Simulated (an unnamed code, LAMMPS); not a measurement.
# Settings and their price: 33Li2O-67Al2O3 (mol %) with crystalline order left by the classical run (65 atoms)

Density of this cell: 3.43 g/cm³. The cell holds 65 atoms: 10 Li, 20 Al and 35 O. Cell: a = 8.274 Å, b = 8.274 Å, c = 8.274 Å, α = 90.0°, β = 90.0°, γ = 90.0°. 65 atoms (10 Li, 20 Al, 35 O) placed at random at 2.94 g/cm³, melted at 4000 K for 10 ps at fixed volume with the Morse and Coulomb pair potential with partial charges (Pedone, Malavasi, Menziani, Cormack and Segre, J. Phys. Chem. B 110, 11780 (2006)). Quenched from 4000 K to 300 K at 50 K/ps and fixed volume, held 10 ps at zero pressure.

Geometry: as in the input.

Reference run: Kohn-Sham DFT, PBE, PAW (set soft_2), plane waves (unnamed code), cutoff 420 eV, Γ point, gaussian smearing of 0.025 eV.

| Quantity | Value |
| --- | --- |
| r.m.s. force component | 0.8297 eV/Å |
| pressure | 7.281 GPa |
| gap (highest filled to lowest empty level) | 4.283 eV |
| SCF cycles | 9 |
| time | 12 s on 4 threads of Arm Neoverse N1, shared host |

**Question.** The same geometry is run again with each of these changes. How far do the results move, and how long does each run take?
- functional HSE06
- support functions high
- rPW86 exchange with PBE correlation+rVV10
- functional revPBE
- support functions low
- cutoff 350 eV
- norm-conserving potentials (1240 eV)
- functional PBEsol
- scf.lower_state_search = "off" and total_charge = 1

Differences are against the plane-wave reference (Kohn-Sham DFT, PBE, PAW (set soft_2), plane waves), whose r.m.s. force component is 0.830 eV/Å. Energies are set beside the reference only for runs with its functional, potentials and electron count. The program adds a Pulay correction for the finite basis to its stress, so pressure follows the cutoff otherwise than in a code without one. Times are for 4 threads of Arm Neoverse N1, shared host. The reference's time includes grids, which some other runs skip.

```
                                                run  Δ force, r.m.s. (meV/Å)  share of r.m.s. force (%)  Δ energy (meV/atom)  Δ pressure (GPa)  Δ gap (eV)  cycles     time  host memory (GiB)
                                          reference                        -                          -                    -                 -           -       9     12 s               0.68
                                   functional HSE06                     92.7                       11.2                    -             -6.87        1.69      14  2.7 min                1.3
                             support functions high                    0.753                     0.0907                -4.16           -0.0306      7.0e-4      22   18 min                6.8
          rPW86 exchange with PBE correlation+rVV10                     39.0                       4.70                    -             0.624      -0.350       8     15 s               0.87
                                  functional revPBE                     31.1                       3.75                    -              3.66       0.175       9    8.6 s               0.69
                              support functions low                     0.82                     0.0989                -4.06           -0.0273     -8.0e-4      11  3.3 min                1.7
                                      cutoff 350 eV                     13.1                       1.58                 50.3            -0.161     -0.0097       9    7.7 s               0.58
               norm-conserving potentials (1240 eV)                     10.9                       1.32                    -            -0.177     -0.0018      11     35 s                2.0
                                  functional PBEsol                     39.7                       4.78                    -             -4.62      -0.112       9     22 s               0.69
scf.lower_state_search = "off" and total_charge = 1                      127                       15.4                    -                 -           -      23     43 s               0.69
```

Among the changes of functional, dispersion, potentials or spin set against this reference, functional HSE06 moves the forces most, by 93 meV/Å r.m.s. (11 %). Among numerical settings the force difference runs from 0.75 meV/Å (support functions high) to 13 meV/Å (cutoff 350 eV). At 65 atoms the fastest of the runs at a preset level, support functions low, takes roughly 16 times the time of plane waves (whose run also made extra analyses, so the like-for-like ratio is larger), in 11 SCF cycles against 9. Differences between support functions and plane waves include what basis error the plane-wave run still has. The gap changes by +1.69 eV with HSE06. 

[Logs are printed without paths, hosts, clocks, repeated set-up lines and the standing remarks that a program may print on its own settings, such as how far it seeks lower states.]

[Hosts, paths, dates, database ids (printed as entryN), source tags and the programs' standing remarks are cut or masked in the printed files.]
